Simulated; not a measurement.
# Charge state +1 of W_Si in SiO2 (P3_121)

One charge state (+1) of a substitutional impurity in SiO2 (P3_121), run in a cell of 72 host atoms with 1 Si taken out and 1 W put in.

Method: plane-wave PAW DFT, r2SCAN; relaxation and single points of a defect supercell at fixed charge in a uniform background.

### Step 1. Starting point

The cell holds 72 atoms: 23 Si, 48 O and 1 W. Its edges and angles: a = 9.842 Å, b = 9.842 Å, c = 10.833 Å, α = 90.0°, β = 90.0°, γ = 120.0°. It derives from SiO2 (space group P3_121). Nearest the centre at fractional (0.266, 0.266, 0.500): W10 at 0.00 Å, O9 at 1.61 Å, O14 at 1.61 Å, O16 at 1.62 Å, O4 at 1.62 Å, Si30 at 3.06 Å, Si38 at 3.06 Å, Si12 at 3.06 Å. The cell carries charge +1.

The host's dielectric constants go in as inputs: (2.49, 2.49, 2.52) for the electrons alone, (4.64, 4.64, 4.86) with the ions, computed on the host (DFPT, PBEsol, on the r2SCAN cell), and a cell off the functional's own equilibrium shifts the ionic part.

The cell's shortest repeat is 9.8 Å.

The run is spin-polarised, with the moment locked to 1 μB.

### Step 2. Relaxing the atoms, r2SCAN

Random displacements of about 0.05 Å break the site symmetry at the start, so that the relaxation can reach a distorted minimum if there is one. Forces are taken at one point at (¼, ¼, ¼). The cell holds 1 electron fewer than the neutral one, with a uniform background that keeps it neutral on the whole. The electron count is odd, so at least one spin is unpaired; this run locks the moment at 1 μB.

qp1_M1.relax/input.yaml reads:

```yaml
crystal:
  lattice:
    - [9.84220413, 0.0, 0.0]
    - [-4.92110207, 8.52359881, 0.0]
    - [0.0, 0.0, 10.83306953]
  atoms:
    - { symbol: Si, position: [0.26551436, 0.26551436, 0.0] }
    - { symbol: Si, position: [0.0, 0.23448564, 0.33333333] }
    - { symbol: Si, position: [0.23448564, 0.0, 0.16666667] }
    - { symbol: O, position: [0.13451903, 0.2066065, 0.39229212] }
    - { symbol: O, position: [0.2933935, 0.42791253, 0.05895878] }
    - { symbol: O, position: [0.07208747, 0.36548097, 0.22562545] }
    - { symbol: O, position: [0.2066065, 0.13451903, 0.10770788] }
    - { symbol: O, position: [0.36548097, 0.07208747, 0.27437455] }
    - { symbol: O, position: [0.42791253, 0.2933935, 0.44104122] }
    - { symbol: W, position: [0.26551436, 0.26551436, 0.5], spin: 1.0 }
    - { symbol: Si, position: [0.0, 0.23448564, 0.83333333] }
    - { symbol: Si, position: [0.23448564, 0.0, 0.66666667] }
    - { symbol: O, position: [0.13451903, 0.2066065, 0.89229212] }
    - { symbol: O, position: [0.2933935, 0.42791253, 0.55895878] }
    - { symbol: O, position: [0.07208747, 0.36548097, 0.72562545] }
    - { symbol: O, position: [0.2066065, 0.13451903, 0.60770788] }
    - { symbol: O, position: [0.36548097, 0.07208747, 0.77437455] }
    - { symbol: O, position: [0.42791253, 0.2933935, 0.94104122] }
    - { symbol: Si, position: [0.26551436, 0.76551436, 0.0] }
    - { symbol: Si, position: [0.0, 0.73448564, 0.33333333] }
    - { symbol: Si, position: [0.23448564, 0.5, 0.16666667] }
    - { symbol: O, position: [0.13451903, 0.7066065, 0.39229212] }
    - { symbol: O, position: [0.2933935, 0.92791253, 0.05895878] }
    - { symbol: O, position: [0.07208747, 0.86548097, 0.22562545] }
    - { symbol: O, position: [0.2066065, 0.63451903, 0.10770788] }
    - { symbol: O, position: [0.36548097, 0.57208747, 0.27437455] }
    - { symbol: O, position: [0.42791253, 0.7933935, 0.44104122] }
    - { symbol: Si, position: [0.26551436, 0.76551436, 0.5] }
    - { symbol: Si, position: [0.0, 0.73448564, 0.83333333] }
    - { symbol: Si, position: [0.23448564, 0.5, 0.66666667] }
    - { symbol: O, position: [0.13451903, 0.7066065, 0.89229212] }
    - { symbol: O, position: [0.2933935, 0.92791253, 0.55895878] }
    - { symbol: O, position: [0.07208747, 0.86548097, 0.72562545] }
    - { symbol: O, position: [0.2066065, 0.63451903, 0.60770788] }
    - { symbol: O, position: [0.36548097, 0.57208747, 0.77437455] }
    - { symbol: O, position: [0.42791253, 0.7933935, 0.94104122] }
    - { symbol: Si, position: [0.76551436, 0.26551436, 0.0] }
    - { symbol: Si, position: [0.5, 0.23448564, 0.33333333] }
    - { symbol: Si, position: [0.73448564, 0.0, 0.16666667] }
    - { symbol: O, position: [0.63451903, 0.2066065, 0.39229212] }
    - { symbol: O, position: [0.7933935, 0.42791253, 0.05895878] }
    - { symbol: O, position: [0.57208747, 0.36548097, 0.22562545] }
    - { symbol: O, position: [0.7066065, 0.13451903, 0.10770788] }
    - { symbol: O, position: [0.86548097, 0.07208747, 0.27437455] }
    - { symbol: O, position: [0.92791253, 0.2933935, 0.44104122] }
    - { symbol: Si, position: [0.76551436, 0.26551436, 0.5] }
    - { symbol: Si, position: [0.5, 0.23448564, 0.83333333] }
    - { symbol: Si, position: [0.73448564, 0.0, 0.66666667] }
    - { symbol: O, position: [0.63451903, 0.2066065, 0.89229212] }
    - { symbol: O, position: [0.7933935, 0.42791253, 0.55895878] }
    - { symbol: O, position: [0.57208747, 0.36548097, 0.72562545] }
    - { symbol: O, position: [0.7066065, 0.13451903, 0.60770788] }
    - { symbol: O, position: [0.86548097, 0.07208747, 0.77437455] }
    - { symbol: O, position: [0.92791253, 0.2933935, 0.94104122] }
    - { symbol: Si, position: [0.76551436, 0.76551436, 0.0] }
    - { symbol: Si, position: [0.5, 0.73448564, 0.33333333] }
    - { symbol: Si, position: [0.73448564, 0.5, 0.16666667] }
    - { symbol: O, position: [0.63451903, 0.7066065, 0.39229212] }
    - { symbol: O, position: [0.7933935, 0.92791253, 0.05895878] }
    - { symbol: O, position: [0.57208747, 0.86548097, 0.22562545] }
    - { symbol: O, position: [0.7066065, 0.63451903, 0.10770788] }
    - { symbol: O, position: [0.86548097, 0.57208747, 0.27437455] }
    - { symbol: O, position: [0.92791253, 0.7933935, 0.44104122] }
    - { symbol: Si, position: [0.76551436, 0.76551436, 0.5] }
    - { symbol: Si, position: [0.5, 0.73448564, 0.83333333] }
    - { symbol: Si, position: [0.73448564, 0.5, 0.66666667] }
    - { symbol: O, position: [0.63451903, 0.7066065, 0.89229212] }
    - { symbol: O, position: [0.7933935, 0.92791253, 0.55895878] }
    - { symbol: O, position: [0.57208747, 0.86548097, 0.72562545] }
    - { symbol: O, position: [0.7066065, 0.63451903, 0.60770788] }
    - { symbol: O, position: [0.86548097, 0.57208747, 0.77437455] }
    - { symbol: O, position: [0.92791253, 0.7933935, 0.94104122] }
  host:
    repeats: [2, 2, 2]
    atoms:
      - { symbol: Si, position: [0.53102872, 0.53102872, 0.0] }
      - { symbol: Si, position: [0.0, 0.46897128, 0.66666667] }
      # ... 7 more atoms of the perfect host
total_charge: 1
basis:
  ecutwfc: 500
  xc_grid: 2
hamiltonian:
  xc: r2scan
  pseudopotentials: { kind: paw, paw: { folder: soft_1 } }
kpoints:
  mp_grid: { grid: [1, 1, 1], shift: [0.25, 0.25, 0.25] }
magnetization:
  spin_polarized: true
  initial_magnetization: 1
  spin_locking: { lock_magnetization: hard }
scf:
  occupations: { method: fixed }
  max_iter: 80
output:
  forces: true
  charged_corrections:
    epsilon: [2.49, 2.49, 2.52]
    static_epsilon: [4.64, 4.64, 4.86]
    defect_position: [0.265514, 0.265514, 0.5]
relax:
  f_tol: 0.02
  max_steps: 80
  random_displacement: { amplitude: 0.05, seed: 1858 }
checkpoint:
  write: "../qp1_M1.relax.run"
  compress: false
  write_wavefunctions: true
  write_every: 100000
```

Run with:

```console
$ dft run input.yaml --threads 4 --pin off --max-ram 15073MiB --backend cpu --events-out ev --progress --plain --runs-dir out
```

Numbers of over 12 decimals in the logs are rounded to 6 here.

What it wrote:

```text
[... repeated set-up lines and file paths are left out, and long positions are rounded to six places ...]
Warning: This run holds its total moment fixed (magnetization.spin_locking.lock_magnetization: hard) and mixes its density by anderson or broyden (scf.mixing.algorithm, typed or taken by auto). [...]
Engine: dft, aarch64-unknown-linux-gnu
Pseudopotentials: kind: paw
Pseudopotential: Si, paw, valence charge 4, recommended cutoff 500 eV (meta_gga), soft_1/Si.paw
Pseudopotential: O, paw, valence charge 6, recommended cutoff 500 eV (meta_gga), soft_1/O.paw
Pseudopotential: W, paw, valence charge 14, recommended cutoff 500 eV (meta_gga), soft_1/W.paw
Functional definition: r2SCAN
  parameter k0 = 0.174
  parameter k1 = 0.065
  parameter a1 = 4.9479
  exchange = r2scan_x(k0 = k0, k1 = k1, a1 = a1)
  correlation = r2scan_c
Crystal: 72 atoms, lattice volume = 908.797 Å³
Basis set: ecut = 500 eV, 23025 PW (Γ), exchange–correlation on 144×144×160 points (8 copies of the dense FFT grid, shifted against one another)
Bands: 269, of which v1, the nominal top of the filled ones, is band 197 counted from 1 (196 counted from 0)
Symmetry: 1 space group operations
k-points: 1
Non-local potential: Si, projectors of the file, l = 0: 2, l = 1: 2, l = 2: 1
Non-local potential: O, projectors of the file, l = 0: 2, l = 1: 2, l = 2: 1
Non-local potential: W, projectors of the file, l = 0: 3, l = 1: 2, l = 2: 2, l = 3: 1
PAW form: soft (Blöchl's): semilocal exchange-correlation on the pseudo side does not see the compensation charge
PAW frozen core: Si, regenerated for the run's functional (the file was generated under x = pbe(κ = 0.804, μ = 0.219515), c = pbe(β = 0.066725))
PAW frozen core: O, regenerated for the run's functional (the file was generated under x = pbe(κ = 0.804, μ = 0.219515), c = pbe(β = 0.066725))
PAW frozen core: W, regenerated for the run's functional (the file was generated under x = pbe(κ = 0.804, μ = 0.219515), c = pbe(β = 0.066725))
PAW one-centre angular grid: Si, 302 points (default); XC on 160 Gauss nodes
PAW one-centre angular grid: O, 302 points (default); XC on 160 Gauss nodes
PAW one-centre angular grid: W, 590 points (default); XC on 160 Gauss nodes
Initial density: superposition of atomic densities (chi_scale 0.1, normalization cell, long waves kept (reshape's long-wave potential 0.14 eV rms))
Starting moments: Σ|m| = 1 μB on 1 of 72 sites
Initial wavefunctions: pseudopotential atomic-orbital guess
Functional: x = r2scan, c = r2scan; τ floored in thin density (d = 2e-4 eV/Å³)
SCF iter   1: F=—  HF=-52505.834227 eV  |F-HF|=—  |Δ(HF+E_count)|=         —  Δρ=6.87e-2 (↑6.87e-2 ↓6.83e-2)  dr2=1.54e2  dr2_τ=4.42e0  dr2_m=2.61e-1  M=1.000 μB ∫|m|=1.039 μB  β_m=1.20  ethr=3.10e-3  ⟨swp⟩=5.0  Hψ=1762  notcnv=0  defer=138
preconditioner: auto → Resta (q_TF=auto, 2.373 Å⁻¹)  ε∞=2.9  [insulator: Δε(μ)=0.118 eV  Ē_g=15.093 eV  n_scr=212 (ndim 8)  ℏωp=20.9 eV  f_vac=0.004  ε∞_Penn≈2.9]
spin=Collinear: Resta preconditioning applied to the charge; magnetization (m = ρ↑ − ρ↓) channel mixes plain (no charge-response kernel on spin).
SCF iter   2: F=—  HF=-52474.925011 eV  |F-HF|=—  |Δ(HF+E_count)|=    3.09e1  Δρ=3.37e-2 (↑3.37e-2 ↓3.37e-2)  dr2=4.00e1  dr2_τ=4.66e-1  dr2_m=2.64e-3  M=1.000 μB ∫|m|=1.060 μB  β_m=1.20  ethr=3.10e-3  ⟨swp⟩=3.0  Hψ=967  notcnv=0  defer=139  κ⁻¹=1.0e0(r=1)
SCF iter   3: F=—  HF=-52471.519637 eV  |F-HF|=—  |Δ(HF+E_count)|=    3.41e0  Δρ=1.67e-2 (↑1.67e-2 ↓1.67e-2)  dr2=5.42e0  dr2_τ=9.27e-2  dr2_m=2.23e-3  M=1.000 μB ∫|m|=1.085 μB  β_m=1.20  ethr=3.10e-3  ⟨swp⟩=3.0  Hψ=888  notcnv=0  defer=141  κ⁻¹=5.1e-2(r=2)
SCF iter   4: F=—  HF=-52472.040413 eV  |F-HF|=—  |Δ(HF+E_count)|=   5.21e-1  Δρ=1.04e-2 (↑1.04e-2 ↓1.04e-2)  dr2=1.78e0  dr2_τ=4.01e-2  dr2_m=8.50e-4  M=1.000 μB ∫|m|=1.086 μB  β_m=1.20  ethr=1.38e-3  ⟨swp⟩=2.0  Hψ=487  notcnv=0  defer=141  κ⁻¹=7.5e-3(r=3)
SCF iter   5: F=—  HF=-52472.289757 eV  |F-HF|=—  |Δ(HF+E_count)|=   2.49e-1  Δρ=1.58e-3 (↑1.58e-3 ↓1.55e-3)  dr2=7.43e-2  dr2_τ=1.53e-3  dr2_m=4.74e-4  M=1.000 μB ∫|m|=1.079 μB  β_m=1.20  ethr=4.52e-4  ⟨swp⟩=3.0  Hψ=736  notcnv=0  defer=141  κ⁻¹=3.2e-4(r=4)
SCF iter   6: F=—  HF=-52472.308316 eV  |F-HF|=—  |Δ(HF+E_count)|=   1.86e-2  Δρ=1.03e-3 (↑9.67e-4 ↓1.03e-3)  dr2=2.38e-2  dr2_τ=5.78e-4  dr2_m=1.93e-4  M=1.000 μB ∫|m|=1.071 μB  β_m=1.20  ethr=1.89e-5  ⟨swp⟩=3.0  Hψ=758  notcnv=0  defer=141  κ⁻¹=1.8e-4(r=5)
SCF iter   7: F=—  HF=-52472.320122 eV  |F-HF|=—  |Δ(HF+E_count)|=   1.18e-2  Δρ=6.28e-4 (↑6.28e-4 ↓4.42e-4)  dr2=4.93e-3  dr2_τ=1.80e-4  dr2_m=4.88e-4  M=1.000 μB ∫|m|=1.066 μB  β_m=1.20  ethr=6.06e-6  ⟨swp⟩=3.0  Hψ=883  notcnv=0  defer=141  κ⁻¹=2.9e-5(r=6)
SCF iter   8: F=—  HF=-52472.323442 eV  |F-HF|=—  |Δ(HF+E_count)|=   3.32e-3  Δρ=6.59e-4 (↑6.59e-4 ↓3.53e-4)  dr2=4.56e-3  dr2_τ=1.11e-4  dr2_m=3.37e-4  M=1.000 μB ∫|m|=1.065 μB  β_m=1.20  ethr=1.26e-6  ⟨swp⟩=2.5  Hψ=872  notcnv=0  defer=141  κ⁻¹=5.6e-6(r=7)
SCF iter   9: F=—  HF=-52472.324003 eV  |F-HF|=—  |Δ(HF+E_count)|=   5.61e-4  Δρ=5.62e-4 (↑5.62e-4 ↓3.54e-4)  dr2=3.77e-3  dr2_τ=6.64e-5  dr2_m=1.39e-4  M=1.000 μB ∫|m|=1.065 μB  β_m=1.20  ethr=1.16e-6  ⟨swp⟩=2.5  Hψ=808  notcnv=0  defer=141  κ⁻¹=1.2e-6(r=8)
SCF iter  10: F=—  HF=-52472.324212 eV  |F-HF|=—  |Δ(HF+E_count)|=   2.10e-4  Δρ=2.40e-4 (↑2.40e-4 ↓1.56e-4)  dr2=3.15e-4  dr2_τ=3.97e-5  dr2_m=2.19e-4  M=1.000 μB ∫|m|=1.065 μB  β_m=1.20  ethr=9.58e-7  ⟨swp⟩=3.0  Hψ=811  notcnv=0  defer=141  κ⁻¹=9.2e-7(r=8)
SCF iter  11: F=—  HF=-52472.324897 eV  |F-HF|=—  |Δ(HF+E_count)|=   6.84e-4  Δρ=2.49e-4 (↑2.49e-4 ↓5.83e-5)  dr2=2.72e-4  dr2_τ=2.48e-5  dr2_m=1.44e-4  M=1.000 μB ∫|m|=1.065 μB  β_m=1.20  ethr=8.01e-8  ⟨swp⟩=2.5  Hψ=880  notcnv=0  defer=141  κ⁻¹=8.1e-6(r=8)
SCF iter  12: F=—  HF=-52472.325159 eV  |F-HF|=—  |Δ(HF+E_count)|=   2.62e-4  Δρ=8.48e-5 (↑8.48e-5 ↓3.42e-5)  dr2=4.99e-5  dr2_τ=2.75e-6  dr2_m=1.35e-5  M=1.000 μB ∫|m|=1.065 μB  β_m=1.20  ethr=6.92e-8  ⟨swp⟩=3.0  Hψ=1004  notcnv=0  defer=141  κ⁻¹=9.5e-6(r=8)
SCF iter  13: F=—  HF=-52472.325195 eV  |F-HF|=—  |Δ(HF+E_count)|=   3.60e-5  Δρ=2.31e-5 (↑2.31e-5 ↓1.80e-5)  dr2=8.11e-6  dr2_τ=2.73e-7  dr2_m=3.82e-7  M=1.000 μB ∫|m|=1.065 μB  β_m=1.20  ethr=2.54e-9  ⟨swp⟩=2.5  Hψ=1886  notcnv=0  κ⁻¹=1.3e-4(r=8)
SCF iter  14: F=-52472.325203 eV  HF=-52472.325200 eV  |F-HF|=2.16e-6  |Δ(HF+E_count)|=   5.33e-6  Δρ=1.05e-5 (↑1.04e-5 ↓1.05e-5)  dr2=2.27e-6  dr2_τ=7.48e-8  dr2_m=1.82e-8  M=1.000 μB ∫|m|=1.065 μB  ethr=2.06e-9  ⟨swp⟩=4.0  Hψ=1486  notcnv=0
SCF 1 converged in 14 iterations: F = -52472.325203 eV  dr2 = 2.27e-6
[...]
relax step   4: F+E_penalty+E_count = -52481.82546340 eV  Δ(F+E_penalty+E_count) = -1.693e-2 eV  max|allowed force component| = 8.603e-1 eV/Å  Δτ_max = 0.2000 Å  (10 SCF iters, dr2 threshold 3.53e-5 eV, accepted)
relax step   5: F+E_penalty+E_count = -52481.90278877 eV  Δ(F+E_penalty+E_count) = -7.733e-2 eV  max|allowed force component| = 2.351e-1 eV/Å  Δτ_max = 0.2000 Å  (8 SCF iters, dr2 threshold 4.63e-5 eV, accepted)
relax step   6: F+E_penalty+E_count = -52481.92304896 eV  Δ(F+E_penalty+E_count) = -2.026e-2 eV  max|allowed force component| = 8.129e-2 eV/Å  Δτ_max = 0.0668 Å  (7 SCF iters, dr2 threshold 4.12e-6 eV, accepted)
relax step   7: F+E_penalty+E_count = -52481.92457114 eV  Δ(F+E_penalty+E_count) = -1.522e-3 eV  max|allowed force component| = 9.789e-3 eV/Å  Δτ_max = 0.0169 Å  (8 SCF iters, dr2 threshold 4.93e-7 eV, accepted)
iter 1 solved again at ethr=4.20e-11 eV; its pass at ethr=3.10e-3 eV (dr2=1.65e-7 eV) is discarded
SCF iter   1: F=—  HF=-52481.924571 eV  |F-HF|=—  |Δ(HF+E_count)|=         —  Δρ=3.08e-6 (↑2.64e-6 ↓3.08e-6)  dr2=1.65e-7  dr2_τ=3.92e-9  dr2_m=2.60e-9  M=1.000 μB ∫|m|=1.068 μB  β_m=1.20  ethr=4.20e-11  ⟨swp⟩=1.0  Hψ=1224  notcnv=0  defer=137
SCF iter   2: F=—  HF=-52481.924571 eV  |F-HF|=—  |Δ(HF+E_count)|=   7.93e-8  Δρ=2.08e-6 (↑1.85e-6 ↓2.08e-6)  dr2=9.17e-8  dr2_τ=2.02e-9  dr2_m=1.04e-9  M=1.000 μB ∫|m|=1.068 μB  β_m=1.20  ethr=2.54e-11  ⟨swp⟩=2.0  Hψ=1446  notcnv=0  κ⁻¹=1.0e0(r=1)
SCF iter   3: F=-52481.924571 eV  HF=-52481.924571 eV  |F-HF|=1.67e-8  |Δ(HF+E_count)|=   1.08e-7  Δρ=8.41e-7 (↑8.41e-7 ↓8.19e-7)  dr2=2.03e-8  dr2_τ=3.09e-10  dr2_m=1.22e-10  M=1.000 μB ∫|m|=1.068 μB  ethr=2.33e-11  ⟨swp⟩=4.0  Hψ=1398  notcnv=0
SCF 8 converged in 3 iterations: F = -52481.924571 eV  dr2 = 2.03e-8
relax step   8: F+E_penalty+E_count = -52481.92457118 eV  Δ(F+E_penalty+E_count) = -3.834e-8 eV  max|allowed force component| = 9.801e-3 eV/Å  Δτ_max = 0.0000 Å  (3 SCF iters, accepted)
NSCF: frozen V_eff on 1 k-points
the band table was solved once a step of the walk had ended and its energy, with any forces and stress, was formed, with the checks that follow a solve (2935 applications of the Hamiltonian). They found nothing against the state; [...]
iter 1 solved again at ethr=5.17e-12 eV; its pass at ethr=3.10e-3 eV (dr2=2.03e-8 eV) is discarded
SCF iter   1: F=—  HF=-52481.924571 eV  |F-HF|=—  |Δ(HF+E_count)|=         —  Δρ=8.41e-7 (↑8.41e-7 ↓8.18e-7)  dr2=2.03e-8  dr2_τ=3.09e-10  dr2_m=1.22e-10  M=1.000 μB ∫|m|=1.068 μB  β_m=1.20  ethr=5.17e-12  ⟨swp⟩=1.0  Hψ=1498  notcnv=0
SCF iter   2: F=-52481.924571 eV  HF=-52481.924571 eV  |F-HF|=1.09e-8  |Δ(HF+E_count)|=   7.25e-9  Δρ=6.22e-7 (↑5.89e-7 ↓6.22e-7)  dr2=1.23e-8  dr2_τ=1.19e-10  dr2_m=1.12e-11  M=1.000 μB ∫|m|=1.068 μB  ethr=5.16e-12  ⟨swp⟩=2.0  Hψ=939  notcnv=0
SCF 9 converged in 2 iterations: F = -52481.924571 eV  dr2 = 1.23e-8
NSCF: frozen V_eff on 1 k-points
the band table was solved once a step of the walk had ended and its energy, with any forces and stress, was formed, with the checks that follow a solve (1879 applications of the Hamiltonian). They found nothing against the state; [...]
SCF converged after 2 iterations
Stability not checked: this state was not tested for a lower state beside it, because the mixer in use, unlike msr1, does not test its closes by its own steps (another_mixer; see scf.mixing.algorithm and scf.lower_state_search)
Magnetization: 1.0000 μB (197.0000 up, 196.0000 down)
Absolute magnetization: 1.0731 μB (∫|ρ↑−ρ↓|, with the PAW one-centre terms)
Spin contamination: 0.0023 ħ² per cell (⟨S²⟩ above its minimum at these occupations)
Per-site moments (μB) at R_I (Å): [(-2.033781798079403e-6, 0.667008), (0.000423091, 0.659208), (7.000814443968436e-5, 0.663221), [... 69 left out ...]
Free energy (F): -52481.924571 eV
Harris-Foulkes:  -52481.924571 eV  (|F-HF|=1.09e-8)
Internal energy: -52481.924571 eV  (E = F + TS)
E sigma→0 (E₀):  -52481.924571 eV
Fermi energy:    5.298953 (↑ 5.298953, ↓ 2.303473) eV
--- Per-component energies (eV) ---
  E_band       = -2200.404807
  E_kinetic    = 9755.732252
  E_local      = -24763.689773  (includes V_loc(G=0)·N_el)
  E_nonlocal   = 2944.291856
  E_hartree    = 9152.216064
  E_xc         = -4906.620959
  E_vxc        = -6405.951115  (∫ρ·V_xc dr)
  E_paw        = -28490.419351  (= ΣΔE_a)
  E_vpaw       = -2433.975196  (= ΣTr[D̂ρ^β])
  E_aug_tail   = 0.013536  (compensation charges beyond the density's cutoff)
  E_vtau       = 398.741301  (kinetic-family band-sum trace: ∫τ·v_τ [+ j·A + Jᵃ·Aᵃ] dr)
  E_ewald      = -16169.568906
  E_core_change = -3.879289  (= ΣΔE_core)
  E_smearing   = -0.000000  (= −TS)
  E_closure    = -0.000000  (closes the sum)
  E_deformation_potential = 12.104649  (in the stress; not in F)
  Σ components = -52481.924571   (vs F -52481.924571, Δ=0.00e0)
--- Forces (eV/Å), atoms counted from 1 ---
  atom   1  Si    -0.00283296     0.00019170    -0.00021571
  atom   2  Si    -0.00292137    -0.00033223    -0.00798424
  [... 1 atom left out ...]
  atom   4  O     -0.00002347    -0.00104661     0.00257851
  [... 4 atoms left out ...]
  atom   9  O     -0.00330644     0.00065099    -0.00981306
  atom  10  W      0.00648805     0.00596103    -0.00164931
  [... 1 atom left out ...]
  atom  12  Si    -0.00018301    -0.00113240     0.00887467
  [... 1 atom left out ...]
  atom  14  O      0.00215110     0.00708530     0.00851970
  [... 1 atom left out ...]
  atom  16  O     -0.00619726    -0.00144859    -0.00143027
  [... 13 atoms left out ...]
  atom  30  Si    -0.00035234    -0.00211596    -0.00092661
  [... 1 atom left out ...]
  atom  32  O      0.00157861     0.00200667    -0.00296792
  [... 5 atoms left out ...]
  atom  38  Si     0.00150223    -0.00215379     0.00260438
  [... 34 atoms left out ...]
  max |Σ_I F_I| component: 1.23e-3 eV/Å
--- Charged-cell corrections in eV (Makov–Payne, q = +1.000 e, ε = [4.640, 4.640, 4.860]) ---
  F (periodic)     = -52481.924571  (uncorrected; the corrections below are reported, never added to it)
  E_corr1          = +0.447975  (monopole, q²α_M/2ε̄L, of the cell on which ε is isotropic)
  F Makov-Payne    = -52481.476597  (F + E_corr1; no measured alignment; for a localised charge, not one spread in a band: unchecked)
  no potential alignment in this run, which stands beside a crystal: run the host's input off dft write-host-input, and read the two finished runs by dft place-levels (neither reads a slab, a wire or a sheet, whose cell leaves a vacuum)
--- Band table (eV) ---
  k-point 0 ↑: bands = ["-73.3794", "-37.3054", "-37.2526", "-36.9587", [... 261 left out ...] "15.0313", "15.0606", "15.1462", "15.1843"]
  k-point 0 ↓: bands = ["-72.9852", "-37.0323", "-36.7914", "-36.0404", [... 261 left out ...] "15.0417", "15.0715", "15.1560", "15.2010"]
--- Relaxed structure (8 steps of the walk, 8 accepted, 0 SCFs on fresh bases) ---
  F+E_penalty+E_count = -52481.92457118 eV   max|allowed force component| = 9.801e-3 eV/Å
  atoms:
    - { symbol: Si, position: [0.272152, 0.271595, 0.000397] }
    - { symbol: Si, position: [-0.004849, 0.237730, 0.320305] }
    [... 1 atom left out ...]
    - { symbol: O, position: [0.147730, 0.223552, 0.365390] }
    [... 4 atoms left out ...]
    - { symbol: O, position: [0.450899, 0.282039, 0.438777] }
    - { symbol: W, position: [0.276166, 0.275776, 0.500344] }
    [... 1 atom left out ...]
    - { symbol: Si, position: [0.238482, -0.005063, 0.680469] }
    [... 1 atom left out ...]
    - { symbol: O, position: [0.281084, 0.449784, 0.561992] }
    [... 1 atom left out ...]
    - { symbol: O, position: [0.224808, 0.147835, 0.635520] }
    [... 13 atoms left out ...]
    - { symbol: Si, position: [0.220390, 0.514976, 0.678502] }
    [... 1 atom left out ...]
    - { symbol: O, position: [0.291730, 0.938157, 0.558929] }
    [... 5 atoms left out ...]
    - { symbol: Si, position: [0.515297, 0.220297, 0.322402] }
    [... 34 atoms left out ...]
```

Run time: 6.7 min. Hardware: 4 threads of Arm Neoverse V1, shared host; peak memory 3.7 GiB; 26 min of CPU time.

(Continued in part 2 of 2.)

[Logs are printed without paths, hosts, clocks, repeated set-up lines and the standing remarks that a program may print on its own settings, such as how far it seeks lower states.]

[Hosts, paths, dates, database ids (printed as entryN), source tags and the programs' standing remarks are cut or masked in the printed files.]

[A defect's name tells the site on which it was built; relaxed atoms can leave that site.]

[For some hosts the program warned that the k-mesh of the response run may be too coarse for force constants and the static dielectric constant; such warnings are not shown here.]
